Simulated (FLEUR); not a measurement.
# GeRh: parallel and opposed starts, part 2 of 2

Aim: find out whether GeRh carries moments, and which collinear order costs least.

FLEUR MaX-R8.1; PBE; all-electron FLAPW, Dirac cores, scalar-relativistic bands.

So far. Step 2 (Start 1: ferro ++++): After 21 cycles the seed has died away: no moment is left. Step 3 (Order 2, typed as antiferro ++--): It ends in the same state without moments as the first start; the 1.2e-4 meV a seeded atom between them is numerical noise.

## 4. Run 3 (ferri +++-)

Reversing part of the moments tests the sign of the couplings between them.

Input file inp.xml:

```
<?xml version="1.0" encoding="UTF-8" standalone="no"?>
<fleurInput fleurInputVersion="0.39">
   <comment>
      GeRh
   </comment>
   <calculationSetup>
      <cutoffs Kmax="3.69" Gmax="11.1" GmaxXC="11.1" numbands="0"/>
      <scfLoop itmax="90" minDistance="0.00002" maxIterBroyd="15" imix="Anderson" alpha="0.05" precondParam="0.0" spinf="2.0" sdNocoIR="T"/>
      <coreElectrons ctail="T" frcor="F" kcrel="0" coretail_lmax="0"/>
      <xcFunctional name="pbe" relativisticCorrections="F"/>
      <magnetism jspins="2"/>
      <soc l_soc="F" theta="0.0" phi="0.0" spav="F"/>
      <expertModes spex="0" secvar="F"/>
      <geometryOptimization l_f="F" forcealpha="1.0" forcemix="BFGS" epsdisp="0.00001" epsforce="0.00001"/>
      <ldaU l_linMix="F" mixParam="0.05" spinf="1.0"/>
   </calculationSetup>
   <cell>
      <bzIntegration valenceElectrons="116.0" mode="hist" fermiSmearingEnergy="0.00183747">
         <kPointListSelection listName="default-1"/>
         <xi:include xmlns:xi="http://www.w3.org/2001/XInclude" href="kpts.xml"> </xi:include>
      </bzIntegration>
      <xi:include xmlns:xi="http://www.w3.org/2001/XInclude" href="sym.xml"> </xi:include>
      <bulkLattice scale="1.0">
         <bravaisMatrix>
            <row-1>    9.2755109796910524     0.0000000000000000     0.0000000000000000</row-1>
            <row-2>    0.0000000000000000     9.2755109796910524     0.0000000000000000</row-2>
            <row-3>    0.0000000000000000     0.0000000000000000     9.2755109796910524</row-3>
         </bravaisMatrix>
      </bulkLattice>
   </cell>
   <atomSpecies>
      <species name="Germanium (Ge)" element="Ge" atomicNumber="32">
         <mtSphere radius="2.22" gridPoints="735" logIncrement="0.017"/>
         <atomicCutoffs lmax="8" lnonsphr="6"/>
         <electronConfig flipSpins="F">
            <coreConfig>(1s1/2) (2s1/2) (2p1/2) (2p3/2) (3s1/2) (3p1/2) (3p3/2)</coreConfig>
            <valenceConfig>(4s1/2) (3d3/2) (3d5/2) (4p1/2) (4p3/2)</valenceConfig>
            <stateOccupation state="(4p1/2)" spinUp="0.333333" spinDown="0.333333"/>
            <stateOccupation state="(4p3/2)" spinUp="0.666667" spinDown="0.666667"/>
         </electronConfig>
         <energyParameters s="4" p="4" d="3" f="4"/>
      </species>
      <species name="Rhodium (R1.001" element="Rh" atomicNumber="45">
         <mtSphere radius="2.22" gridPoints="735" logIncrement="0.017"/>
         <atomicCutoffs lmax="8" lnonsphr="6"/>
         <electronConfig flipSpins="F">
            <coreConfig>(1s1/2) (2s1/2) (2p1/2) (2p3/2) (3s1/2) (3p1/2) (3p3/2) (4s1/2) (3d3/2) (3d5/2)</coreConfig>
            <valenceConfig>(4p1/2) (4p3/2) (5s1/2) (4d3/2) (4d5/2)</valenceConfig>
            <stateOccupation state="(5s1/2)" spinUp="0.5" spinDown="0.5"/>
            <stateOccupation state="(4d3/2)" spinUp="1.6" spinDown="1.6"/>
            <stateOccupation state="(4d5/2)" spinUp="2.9005" spinDown="1.8995"/>
         </electronConfig>
         <energyParameters s="5" p="5" d="4" f="4"/>
         <lo type="SCLO" l="1" n="4" eDeriv="0"/>
      </species>
      <species name="Rhodium (R-1.001" element="Rh" atomicNumber="45">
         <mtSphere radius="2.22" gridPoints="735" logIncrement="0.017"/>
         <atomicCutoffs lmax="8" lnonsphr="6"/>
         <electronConfig flipSpins="F">
            <coreConfig>(1s1/2) (2s1/2) (2p1/2) (2p3/2) (3s1/2) (3p1/2) (3p3/2) (4s1/2) (3d3/2) (3d5/2)</coreConfig>
            <valenceConfig>(4p1/2) (4p3/2) (5s1/2) (4d3/2) (4d5/2)</valenceConfig>
            <stateOccupation state="(5s1/2)" spinUp="0.5" spinDown="0.5"/>
            <stateOccupation state="(4d3/2)" spinUp="1.6" spinDown="1.6"/>
            <stateOccupation state="(4d5/2)" spinUp="1.8995" spinDown="2.9005"/>
         </electronConfig>
         <energyParameters s="5" p="5" d="4" f="4"/>
         <lo type="SCLO" l="1" n="4" eDeriv="0"/>
      </species>
   </atomSpecies>
   <atomGroups>
      <atomGroup species="Germanium (Ge)">
         <relPos label="                   1">.1662818700 .3337181300 -.3337181300</relPos>
         <relPos label="                   2">.3337181300 -.3337181300 .1662818700</relPos>
         <relPos label="                   3">-.3337181300 .1662818700 .3337181300</relPos>
         <force calculate="T" relaxXYZ="TTT"/>
      </atomGroup>
      <atomGroup species="Germanium (Ge)">
         <relPos label="                   4">-.1662818700 -.1662818700 -.1662818700</relPos>
         <force calculate="T" relaxXYZ="TTT"/>
      </atomGroup>
      <atomGroup species="Rhodium (R1.001">
         <relPos label="                   5">-.1177905600 -.3822094400 .3822094400</relPos>
         <relPos label="                   6">-.3822094400 .3822094400 -.1177905600</relPos>
         <relPos label="                   7">.3822094400 -.1177905600 -.3822094400</relPos>
         <force calculate="T" relaxXYZ="TTT"/>
      </atomGroup>
      <atomGroup species="Rhodium (R-1.001">
         <relPos label="                   8">.1177905600 .1177905600 .1177905600</relPos>
         <force calculate="T" relaxXYZ="TTT"/>
      </atomGroup>
   </atomGroups>
   <output dos="F" band="F" slice="F">
      <bandDOS minEnergy="-.5*Htr" maxEnergy="0.5*Htr" sigma="0.015" storeEVData="T"/>
      <plotting iplot="0" polar="F">
         <plot TwoD="T" vec1="  1.0  0.0  0.0" vec2="  0.0  1.0  0.0" vec3="  0.0  0.0  1.0" zero="  0.0  0.0  0.0" file="plot"/>
      </plotting>
      <moessbauerParams electricFieldGradient="F" isomerShift="F" coreHyperfine="F" valenceHyperfine="F"/>
   </output>
</fleurInput>
```

Input file crystal.txt:

```
GeRh
&input film=F cartesian=F /
4.90838903000  0.00000000000  0.00000000000
0.00000000000  4.90838903000  0.00000000000
0.00000000000  0.00000000000  4.90838903000
1.8897261246
1.0 1.0 1.0

8
32 0.16628187000  0.33371813000  0.66628187000
32 0.33371813000  0.66628187000  0.16628187000
32 0.66628187000  0.16628187000  0.33371813000
32 0.83371813000  0.83371813000  0.83371813000
45 0.88220944000  0.61779056000  0.38220944000 : 1.001
45 0.61779056000  0.38220944000  0.88220944000 : 1.001
45 0.38220944000  0.88220944000  0.61779056000 : 1.001
45 0.11779056000  0.11779056000  0.11779056000 : -1.001

&kpt div1=6 div2=6 div3=6 gamma=T /
```

On the command line:

```console
$ OMP_NUM_THREADS=1 inpgen -f crystal.txt > inpgen.log  # inp.xml is then edited as shown
$ OMP_NUM_THREADS=1 mpirun -n 4 fleur_MPI > fleur.log
```

What it wrote:

```text
[banner, memory and clock lines left out]
Welcome to FLEUR        (www.flapw.de)
      MaX-Release 8.1          (www.max-centre.eu)

 ========== k-point set info ==========
 Selected k-point list: default-1
 k-point list type: mesh
 6 x 6 x 6
 Number of k points: 40

 [... set-up left out ...]
 Iteration:     1   Distance:      11.12614977 me/bohr^3
 Iteration:     2   Distance:       9.79127162 me/bohr^3
 Iteration:     3   Distance:       6.72295879 me/bohr^3
 Iteration:     4   Distance:       2.99077003 me/bohr^3
 Iteration:     5   Distance:       2.76222226 me/bohr^3
[...]
<sumOfEigenvalues value="   -16214.4334085501">
               <coreElectrons value="-16179.6270494482"/>
               <valenceElectrons value="-34.8063591019"/>
            </sumOfEigenvalues>
         [... left out ...]
            <freeEnergy value="-27537.5126044390"/>
            <extrapolationTo0K value="-27537.5124055787"/>
         </totalEnergy>
         <densityConvergence units="me/bohr^3">
            <chargeDensity spin="1" distance="0.0000128740"/>
            <chargeDensity spin="2" distance="0.0000143846"/>
            <overallChargeDensity distance="0.0000191002"/>
            <spinDensity distance="0.0000195064"/>
         </densityConvergence>
      </iteration>
```

The spin moment in the muffin-tin sphere vanishes on all atoms.

Read from the output:

```yaml
free_energy: -749333.8917 eV
program_s_band_gap_on_this_mesh_in_a_metal_only_a_level_spacing: 4.83e-7 eV
final_state: non-magnetic
```

It ends in the same state without moments as the first start; the 3.0e-4 meV a seeded atom between them is numerical noise.

## 5. Order 4, typed as no spin polarisation

Without spin polarisation no moment can form, so the difference from the other runs is what forming moments gains.

Changes to inp.xml since step 4:

```diff
@@ -10,3 +10,3 @@
       <xcFunctional name="pbe" relativisticCorrections="F"/>
-      <magnetism jspins="2"/>
+      <magnetism jspins="1"/>
       <soc l_soc="F" theta="0.0" phi="0.0" spav="F"/>
@@ -42,3 +42,3 @@
       </species>
-      <species name="Rhodium (R1.001" element="Rh" atomicNumber="45">
+      <species name="Rhodium (Rh)" element="Rh" atomicNumber="45">
          <mtSphere radius="2.22" gridPoints="735" logIncrement="0.017"/>
@@ -48,18 +48,5 @@
             <valenceConfig>(4p1/2) (4p3/2) (5s1/2) (4d3/2) (4d5/2)</valenceConfig>
-            <stateOccupation state="(5s1/2)" spinUp="0.5" spinDown="0.5"/>
-            <stateOccupation state="(4d3/2)" spinUp="1.6" spinDown="1.6"/>
-            <stateOccupation state="(4d5/2)" spinUp="2.9005" spinDown="1.8995"/>
-         </electronConfig>
-         <energyParameters s="5" p="5" d="4" f="4"/>
-         <lo type="SCLO" l="1" n="4" eDeriv="0"/>
-      </species>
-      <species name="Rhodium (R-1.001" element="Rh" atomicNumber="45">
-         <mtSphere radius="2.22" gridPoints="735" logIncrement="0.017"/>
-         <atomicCutoffs lmax="8" lnonsphr="6"/>
-         <electronConfig flipSpins="F">
-            <coreConfig>(1s1/2) (2s1/2) (2p1/2) (2p3/2) (3s1/2) (3p1/2) (3p3/2) (4s1/2) (3d3/2) (3d5/2)</coreConfig>
-            <valenceConfig>(4p1/2) (4p3/2) (5s1/2) (4d3/2) (4d5/2)</valenceConfig>
-            <stateOccupation state="(5s1/2)" spinUp="0.5" spinDown="0.5"/>
-            <stateOccupation state="(4d3/2)" spinUp="1.6" spinDown="1.6"/>
-            <stateOccupation state="(4d5/2)" spinUp="1.8995" spinDown="2.9005"/>
+            <stateOccupation state="(5s1/2)" spinUp="0.500000" spinDown="0.500000"/>
+            <stateOccupation state="(4d3/2)" spinUp="1.600000" spinDown="1.600000"/>
+            <stateOccupation state="(4d5/2)" spinUp="2.400000" spinDown="2.400000"/>
          </electronConfig>
@@ -74,5 +61,2 @@
          <relPos label="                   3">-.3337181300 .1662818700 .3337181300</relPos>
-         <force calculate="T" relaxXYZ="TTT"/>
-      </atomGroup>
-      <atomGroup species="Germanium (Ge)">
          <relPos label="                   4">-.1662818700 -.1662818700 -.1662818700</relPos>
@@ -80,3 +64,3 @@
       </atomGroup>
-      <atomGroup species="Rhodium (R1.001">
+      <atomGroup species="Rhodium (Rh)">
          <relPos label="                   5">-.1177905600 -.3822094400 .3822094400</relPos>
@@ -84,5 +68,2 @@
          <relPos label="                   7">.3822094400 -.1177905600 -.3822094400</relPos>
-         <force calculate="T" relaxXYZ="TTT"/>
-      </atomGroup>
-      <atomGroup species="Rhodium (R-1.001">
          <relPos label="                   8">.1177905600 .1177905600 .1177905600</relPos>
```

Input file crystal.txt:

```
GeRh
&input film=F cartesian=F /
4.90838903000  0.00000000000  0.00000000000
0.00000000000  4.90838903000  0.00000000000
0.00000000000  0.00000000000  4.90838903000
1.8897261246
1.0 1.0 1.0

8
32 0.16628187000  0.33371813000  0.66628187000
32 0.33371813000  0.66628187000  0.16628187000
32 0.66628187000  0.16628187000  0.33371813000
32 0.83371813000  0.83371813000  0.83371813000
45 0.88220944000  0.61779056000  0.38220944000
45 0.61779056000  0.38220944000  0.88220944000
45 0.38220944000  0.88220944000  0.61779056000
45 0.11779056000  0.11779056000  0.11779056000

&kpt div1=6 div2=6 div3=6 gamma=T /
```

What it wrote:

```text
[banner, memory and clock lines left out]
Welcome to FLEUR        (www.flapw.de)
      MaX-Release 8.1          (www.max-centre.eu)

 ========== k-point set info ==========
 Selected k-point list: default-1
 k-point list type: mesh
 6 x 6 x 6
 Number of k points: 24

 [... set-up left out ...]
 Iteration:     1   Distance:      11.30833222 me/bohr^3
 Iteration:     2   Distance:       9.96946124 me/bohr^3
 Iteration:     3   Distance:       4.54004874 me/bohr^3
 Iteration:     4   Distance:       2.56323728 me/bohr^3
 Iteration:     5   Distance:       2.11509981 me/bohr^3
[...]
<FermiEnergy value="0.4407235315" units="Htr"/>
         [... left out ...]
         <totalEnergy value="   -27537.5122067649" units="Htr">
            <sumOfEigenvalues value="   -16214.4334202653">
               <coreElectrons value="-16179.6270578095"/>
               <valenceElectrons value="-34.8063624558"/>
            </sumOfEigenvalues>
         [... left out ...]
            <freeEnergy value="-27537.5126044861"/>
            <extrapolationTo0K value="-27537.5124056255"/>
         </totalEnergy>
         <densityConvergence units="me/bohr^3">
            <chargeDensity spin="1" distance="0.0000150815"/>
         </densityConvergence>
      </iteration>
```

This step gave:

```
free energy                                                       : -749333.8917 eV
program's band gap on this mesh (in a metal only a level spacing) : 0 eV
final state                                                       : non-magnetic (no spin polarisation)
```

It ends in the same state without moments as the first start; the 1.7e-5 meV a seeded atom between them is numerical noise.

## 6. The states side by side

Free energies are divided by the number of seeded atoms.

Orders:

| start | final state | typed order kept | energy over the lowest (meV a seeded atom) | largest sphere moment (μB) | net moment (μB a primitive cell) | mesh matched |
| --- | --- | --- | --- | --- | --- | --- |
| ferro ++++ | non-magnetic | no | 1.16e-4 | 0 | 0 | yes |
| antiferro ++-- | non-magnetic | no | 0 | 0 | 0 | yes |
| ferri +++- | non-magnetic | no | 4.19e-4 | 0 | 0 | yes |
| no spin polarisation | non-magnetic | - | 9.87e-5 | 0 | 0 | yes |

## 7. Results

- lowest state found: non-magnetic (typed antiferro ++--)
- largest site spin moment: 0 μB

In words: The lowest state carries no moment above 0.15 μB, and no start kept one. Only 4 starts were tried; other patterns of signs, canted and longer-period orders were not. With 4 seeded atoms in the first cell, sign patterns within that cell may remain untried.

[Logs and program files are shortened in this print: banners, set-up blocks, solver, clock and traceback lines can be left out without a mark of their own.]

[Logs are printed without paths, hosts, clocks, repeated set-up lines and the standing remarks that a program may print on its own settings, such as how far it seeks lower states.]

[Hosts, paths, dates, database ids (printed as entryN), source tags and the programs' standing remarks are cut or masked in the printed files.]

[Where a cell is said to come from a database of computed structures, the database is the Materials Project.]
